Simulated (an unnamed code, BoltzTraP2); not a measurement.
# Band extrema and thermoelectric coefficients of GaP

Aim: where do the bands of GaP have their extrema, how heavy are electrons and holes, and what Seebeck coefficient follows?

Main program and level: unnamed code; DFT LDA, scalar-relativistic, plane waves, PAW.

This is a report of a sequence of runs, with most program output left out.

**1. The starting structure**

It takes space group F-43m (No. 216, cubic). Conventional cell: a = 5.451 Å, b = 5.451 Å, c = 5.451 Å, α = 90.00°, β = 90.00°, γ = 90.00°. Nearest to Ga lie 4 P at 2.36 Å. P has 4 Ga at 2.36 Å nearest. Farther neighbours are not listed.

**2. A first look on a coarse mesh**

A coarse mesh with broad smearing shows cheaply whether there is a gap and how far the cell is from rest. The later settings follow from it.

File input.yaml:

```yaml
crystal:
  lattice:
    - [0.0, 2.72525, 2.72525]
    - [2.72525, 0.0, 2.72525]
    - [2.72525, 2.72525, 0.0]
  atoms:
    - { symbol: Ga, position: [0.0, 0.0, 0.0] }
    - { symbol: P, position: [0.75, 0.75, 0.75] }
kpoints:
  mp_grid: { grid: [6, 6, 6] }
hamiltonian:
  xc: lda
scf:
  occupations: { method: gaussian, width: 0.1 }
output:
  forces: true
  stress: true
  eigenvalues: true
```

Command:

```
> dft run input.yaml --threads 2 --pin off --max-ram 5120MiB --backend cpu --events-out ev --progress --plain --runs-dir out
```

Wall time 1.1 s (2 threads of Arm Neoverse N1, shared host); peak memory 0.27 GiB; 1.9 s of CPU time.

Numbers from this step:

- free energy: -4433.7385 eV
- pressure: -2.730 GPa
- energy per atom: -2216.8693 eV
- volume per atom: 20.24 Å³
- VBM k: 0, 0, 0
- CBM k: 0, -0.5, -0.5
- gap on the ground-state mesh: 1.491 eV
- direct gap on the ground-state mesh: 1.606 eV

The cell starts stretched (-2.7 GPa), and the mesh shows a gap of 1.49 eV.

**3. Relaxation**

Band edges move by tens of meV for each per cent of volume, so cell and ions are relaxed before anything is read from the bands.

input.yaml, the sections that differ from step 2:

```yaml
kpoints:
  mp_grid: { grid: [8, 8, 8] }
scf:
  occupations: { method: gaussian, width: 0.02 }
output:
  forces: true
  stress: true
  eigenvalues: true
  write_density: true
  write_potential: true
  elf: true
  volumetric_format: npy
relax:
  adjacent_minimum: "off"
  f_tol: 0.005
  max_steps: 80
  cell: { stress_tol: 0.05 }
# crystal, hamiltonian: as in step 2
```

The job ended after 9.5 s (2 threads; peak memory 0.31 GiB).

Step by step:

```csv
step,energy less that of the first step (eV),largest force component (eV/Å),pressure (GPa),volume (Å³)
1,0.0000,0.0000,-2.75,40.48
2,-0.0107,0.0000,-0.86,39.56
3,-0.0119,0.0000,0.05,39.15
4,-0.0119,0.0000,0.00,39.18
5*,-0.0115,0.0000,0.00,39.18
```

Relaxation steps marked * repeat the geometry before them on a plane-wave basis chosen anew for their cell, so energy and pressure can jump there.

Forces are held to the 24 operations that the run works with; a distortion that breaks them can't arise in this run.

```csv
"conventional cell, symmetrised",before,after,change
a (Å),5.451,5.391,-1.1 %
b (Å),5.451,5.391,-1.1 %
c (Å),5.451,5.391,-1.1 %
volume (Å³/atom),20.24,19.59,-3.2 %
```

Final coordinates:

```cif
data_structure
_symmetry_space_group_name_H-M 'P 1'
_symmetry_Int_Tables_number 1
_cell_length_a 3.8122
_cell_length_b 3.8122
_cell_length_c 3.8122
_cell_angle_alpha 60.000
_cell_angle_beta 60.000
_cell_angle_gamma 60.000
_cell_volume 39.18
loop_
_atom_site_label
_atom_site_type_symbol
_atom_site_fract_x
_atom_site_fract_y
_atom_site_fract_z
_atom_site_occupancy
Ga1 Ga 0.00000 0.00000 0.00000 1
P2 P 0.75000 0.75000 0.75000 1
```

Numbers from this step:

* free energy: -4433.7655 eV
* pressure: -0.004624 GPa
* energy per atom: -2216.8828 eV
* volume per atom: 19.59 Å³
* gap on the ground-state mesh: 1.431 eV
* direct gap on the ground-state mesh: 1.881 eV

Valence density in the ac plane of a cell with a along [110], b along [-110] and c along [001] of the cube at fractional y = 0.000, with atoms of Ga and P within 0.2 Å of it. It is the smooth field of the valence electrons, not physical close to the nuclei.

Ten steps, logarithmic in the rise over the least value, from '0' (0 e/Å³) to '9' (34 e/Å³), each cell a mean:
```
852000002587310000137
321000001233100000013
100000000111000000001
000000000000000000000
000000000000000000000
000000000000000000000
000000000000000000000
000011100000001111000
000122210000011221100
001211121000012112100
011210121100122002210
211221221121122222211
632122212365212222125
962111112698411111148
```
Columns run along a (7.6 Å), rows up along c (5.4 Å), edges of the conventional cell, whose origin can differ from the input's. Atoms in or near the plane, at fractional coordinates: Ga at (0.50, 0.00), Ga at (0.00, 0.00), P at (0.75, 0.25), P at (0.25, 0.25).

Electrostatic potential energy in the ac plane of a cell with a along [110], b along [-110] and c along [001] of the cube at fractional y = 0.000, with atoms of Ga and P within 0.2 Å of it. With pseudopotentials it is smooth inside the atoms' cores, unlike the true potential.

Ten even steps from '0' (-55 eV) to '9' (11 eV), each cell a mean:
```
657999997565689999865
668999998666799999976
889999999888999999998
999999999999999999999
999999999999999999999
999999999999999999999
999999999999999999999
999998999999999889999
999854589999997447999
998510169999973003899
998500058999972002799
788721378877885115887
567876787655688778865
657899986565689999866
```
Columns run along a (7.6 Å; values clipped at the 3rd and 97th percentile), rows up along c (5.4 Å), edges of the conventional cell, whose origin can differ from the input's. Atoms in or near the plane, at fractional coordinates: Ga at (0.50, 0.00), Ga at (0.00, 0.00), P at (0.75, 0.25), P at (0.25, 0.25).

ELF in the ac plane of a cell with a along [110], b along [-110] and c along [001] of the cube at fractional y = 0.000, with atoms of Ga and P within 0.2 Å of it. It is the smooth field of the valence electrons, not physical close to the nuclei.

Ten even steps from '_' (0.01) to '@' (0.88), each cell a mean:
```
__..::----------::..____::::--------::::__
..::::::..__..::::::..::::::..____..::::::
::::::..______..::::::::::..________..::::
::....__________....::::..____________..::
__________________________________________
________......________________....________
______::====--::__________..--====--..____
____::++##%%##++::______..==**%%%%**==..__
__::++##########++::__..--**########**--__
..==####--..--####==..::++##++....++##++::
--++%%%%::__::%%%%++----##@@**____**@@##--
::==%%@@##--##@@##==::--**@@@@==++@@@@++--
..::++%%@@%%@@%%++::....--##@@%%%%@@##--..
....--++######++--__..__::==**####**==..__
```
Columns run along a (7.6 Å), rows up along c (5.4 Å), edges of the conventional cell, whose origin can differ from the input's. Atoms in or near the plane, at fractional coordinates: Ga at (0.50, 0.00), Ga at (0.00, 0.00), P at (0.75, 0.25), P at (0.25, 0.25).

**4. Tighter thresholds**

The runs that follow take small differences, which need a base closer to rest than an ordinary relaxation gives.

File input.yaml:

```yaml
crystal:
  lattice:
    - [0.0, 2.6956501222, 2.6956501222]
    - [2.6956501222, 0.0, 2.6956501222]
    - [2.6956501222, 2.6956501222, 0.0]
  atoms:
    - { symbol: Ga, position: [0.0, 0.0, 0.0] }
    - { symbol: P, position: [0.75, 0.75, 0.75] }
kpoints:
  mp_grid: { grid: [8, 8, 8] }
hamiltonian:
  xc: lda
scf:
  occupations: { method: fixed }
output:
  forces: true
  stress: true
  eigenvalues: true
relax:
  adjacent_minimum: "off"
  f_tol: 0.001
  max_steps: 60
  cell: { stress_tol: 0.01 }
```

Run time: 3.9 s. Hardware: 2 threads; peak memory 0.3 GiB; 7.2 s of CPU time.

Little changed from the start: no atom moved by 0.005 Å and no cell edge by 0.1 %.

This step gave:

```yaml
pressure: -0.004623 GPa
```

**5. Bands over the whole zone**

A mesh of 22×22×22 points at fixed density shows where the extrema lie and feeds the interpolation.

input.yaml, the sections that differ from step 4:

```yaml
kpoints:
  mp_grid: { grid: [8, 8, 8] }
  band_path:
    path:
      - [[0.0, 0.0, 0.0], [-0.5, -0.5, 0.0], [-0.375, -0.375, 0.25]]
      - [[-0.375, 0.0, 0.375], [0.0, 0.0, 0.0], [0.0, 0.0, 0.5], [-0.5, -0.25, 0.25], [-0.5, -0.5, 0.0]]
    npoints: 8
scf:
  occupations: { method: gaussian, width: 0.01 }
  n_extra_bands: 8
output:
  eigenvalues: true
  boltztrap: { nscf_kmesh: [22, 22, 22] }
checkpoint:
  read: start.run
  write: ck
  compress: false
  write_wavefunctions: false
  write_every: 100000
# crystal, hamiltonian: as in step 4
# relax: removed
```

Run time: 15 s. Hardware: 2 threads; peak memory 0.34 GiB.

Electronic bands along the path, in eV, zero at the Fermi level of the run; v1 is the highest filled band, c1 the lowest empty one:

```csv
point,v3,v2,v1,c1,c2,c3,c4
Γ,-0.71,-0.71,-0.71,1.17,3.06,3.06,3.06
halfway,-4.47,-2.50,-2.50,1.29,2.92,6.02,6.02
X,-7.72,-3.54,-3.54,0.71,0.93,9.96,9.96
halfway,-7.67,-4.14,-3.42,0.93,1.89,8.85,9.01
U,-7.50,-4.88,-3.09,1.29,4.02,7.53,7.54
jump to K,-7.50,-4.88,-3.09,1.29,4.02,7.53,7.54
halfway,-5.08,-3.32,-1.42,2.57,4.19,4.22,5.08
Γ,-0.71,-0.71,-0.71,1.17,3.06,3.06,3.06
halfway,-4.73,-1.42,-1.42,1.39,3.95,3.95,5.63
L,-7.62,-1.89,-1.89,0.89,3.90,3.90,7.39
halfway,-7.38,-4.08,-2.77,2.71,3.43,5.73,7.16
W,-7.50,-4.49,-4.35,3.88,4.19,5.28,5.34
halfway,-7.62,-4.06,-3.99,1.89,2.11,7.78,7.89
X,-7.72,-3.54,-3.54,0.71,0.93,9.96,9.96
```

On this path the gap is indirect, 1.38 eV, with the valence top at Γ and the conduction bottom between Γ and X. The least direct gap is 1.88 eV.

**6. Search between mesh points**

An extremum need not lie on a mesh point. Small steps around each candidate give slope and curvature, and a Newton step moves towards the true extremum.

input.yaml, the sections that differ from step 5:

```yaml
kpoints:
  mp_grid: { grid: [8, 8, 8] }
output:
  eigenvalues: true
  eigenstates:
    kpoints:
      - [0.0, 0.409090909, 0.409090909]
      - [0.0, 0.428773305, 0.428773305]
      - [0.019682396, 0.409090909, 0.428773305]
      - [0.019682396, 0.428773305, 0.409090909]
      - [0.013917555, 0.423008464, 0.43692602]
      - [-0.013917555, 0.423008464, 0.409090909]
      - [0.013917555, 0.43692602, 0.423008464]
      - [-0.013917555, 0.409090909, 0.423008464]
      - [0.027835111, 0.423008464, 0.423008464]
      - [0.0, 0.395173354, 0.423008464]
      - [0.0, 0.389408514, 0.389408514]
      - [-0.019682396, 0.409090909, 0.389408514]
      - [-0.019682396, 0.389408514, 0.409090909]
      - [-0.013917555, 0.395173354, 0.381255798]
      - [0.013917555, 0.395173354, 0.409090909]
      - [-0.013917555, 0.381255798, 0.395173354]
      - [0.013917555, 0.409090909, 0.395173354]
      - [-0.027835111, 0.395173354, 0.395173354]
      - [0.0, 0.423008464, 0.395173354]
# crystal, hamiltonian, scf, checkpoint: as in step 5
```

Wall time 2.9 s (2 threads); peak memory 0.28 GiB.

**7. Search between mesh points**

input.yaml, the sections that differ from step 6:

```yaml
output:
  eigenvalues: true
  eigenstates:
    kpoints:
      - [0.0, 0.428160164, 0.428160164]
      - [0.0, 0.434720963, 0.434720963]
      - [0.006560799, 0.428160164, 0.434720963]
      - [0.006560799, 0.434720963, 0.428160164]
      - [0.004639185, 0.43279935, 0.437438535]
      - [-0.004639185, 0.43279935, 0.428160164]
      - [0.004639185, 0.437438535, 0.43279935]
      - [-0.004639185, 0.428160164, 0.43279935]
      - [0.00927837, 0.43279935, 0.43279935]
      - [0.0, 0.423520979, 0.43279935]
      - [0.0, 0.421599366, 0.421599366]
      - [-0.006560799, 0.428160164, 0.421599366]
      - [-0.006560799, 0.421599366, 0.428160164]
      - [-0.004639185, 0.423520979, 0.418881794]
      - [0.004639185, 0.423520979, 0.428160164]
      - [-0.004639185, 0.418881794, 0.423520979]
      - [0.004639185, 0.428160164, 0.423520979]
      - [-0.00927837, 0.423520979, 0.423520979]
      - [0.0, 0.43279935, 0.423520979]
# crystal, kpoints, hamiltonian, scf, checkpoint: as in step 6
```

Wall time 2.8 s (2 threads); peak memory 0.28 GiB; 5.1 s of CPU time.

**8. Curvature at the band edges**

Central differences along 13 directions give the curvature at each extremum. Two step lengths are used, which the caption names.

input.yaml, the sections that differ from step 7:

```yaml
output:
  eigenvalues: true
  eigenstates:
    kpoints:
      - [0.0, 0.429117102, 0.429117102]
      - [0.0, 0.432549311, 0.432549311]
      - [0.003432208, 0.429117102, 0.432549311]
      - [0.003432208, 0.432549311, 0.429117102]
      - [0.002426938, 0.43154404, 0.433970978]
      - [-0.002426938, 0.43154404, 0.429117102]
      - [0.002426938, 0.433970978, 0.43154404]
      - [-0.002426938, 0.429117102, 0.43154404]
      [... 204 more points cut here ...]
# crystal, kpoints, hamiltonian, scf, checkpoint: as in step 7
```

It took 9.9 s on 2 threads; peak memory 0.31 GiB; 19 s of CPU time.

Numbers from this step:

* gap: 1.382 eV
* least direct gap at the extrema: 1.881 eV

Principal masses from central differences at 0.008 and 0.03 1/Å; none where several bands meet, where no mass tensor could be fitted or where the gap at the point is too small for a parabola. Band extrema:

```csv
band,point,k1,k2,k3,valleys in the zone,degeneracy,E - E_VBM (eV),direct gap there (eV),m1 (m_e),m2 (m_e),m3 (m_e),DOS mass of one valley (m_e),conductivity mass (m_e),non-parabolicity (1/eV)
conduction,Γ-X 0.86,0,0.4291,0.4291,6,1,1.382,4.119,0.221,0.221,1.11,0.379,0.302,-
conduction,L,0,0,-0.5,4,1,1.601,2.78,0.131,0.131,1.81,0.315,0.19,-
conduction,Γ,0,0,0,1,1,1.881,1.881,0.114,0.114,0.114,0.114,0.114,0.81
valence,Γ,0,0,0,1,3,0,1.881,-,-,-,-,-,-
```

Cartesian directions of the cell. Directional masses, by row:

```csv
band,point,branch from the edge,offset from the edge (eV),m along 100 (m_e),m along 010 (m_e),m along 001 (m_e),m along 110 (m_e),m along 101 (m_e),m along 011 (m_e),m along 111 (m_e)
conduction,Γ-X 0.86,1,0,1.12,0.221,0.221,0.369,0.369,0.222,0.302
conduction,L,1,0,0.19,0.19,0.19,0.344,0.131,0.131,0.146
conduction,Γ,1,0,0.114,0.114,0.114,0.114,0.114,0.114,0.114
valence,Γ,1,0,0.357,0.357,0.357,2.67,2.67,2.67,0.847
valence,Γ,2,0,0.357,0.357,0.357,0.357,0.357,0.357,0.847
valence,Γ,3,0,0.111,0.111,0.111,0.0873,0.0873,0.0873,0.0815
```

The band alignment (eV, zero at the valence-band maximum):

```csv
,energy (eV)
conduction Γ-X 0.86,1.38
conduction L,1.60
conduction Γ,1.88
valence Γ,0.00
valence Γ,0.00
valence Γ,0.00
```

The refined gap is 1.382 eV, 49 meV under the value on the ground-state mesh, which misses an extremum. The valence top is threefold here, which spin–orbit coupling would split.

[end of part 1 of 2]

[Launcher and loader lines and one remark on files are left out of these logs.]

[Logs are printed without paths, hosts, clocks, repeated set-up lines and the standing remarks that a program may print on its own settings, such as how far it seeks lower states.]

[Hosts, paths, dates, database ids (printed as entryN), source tags and the programs' standing remarks are cut or masked in the printed files.]
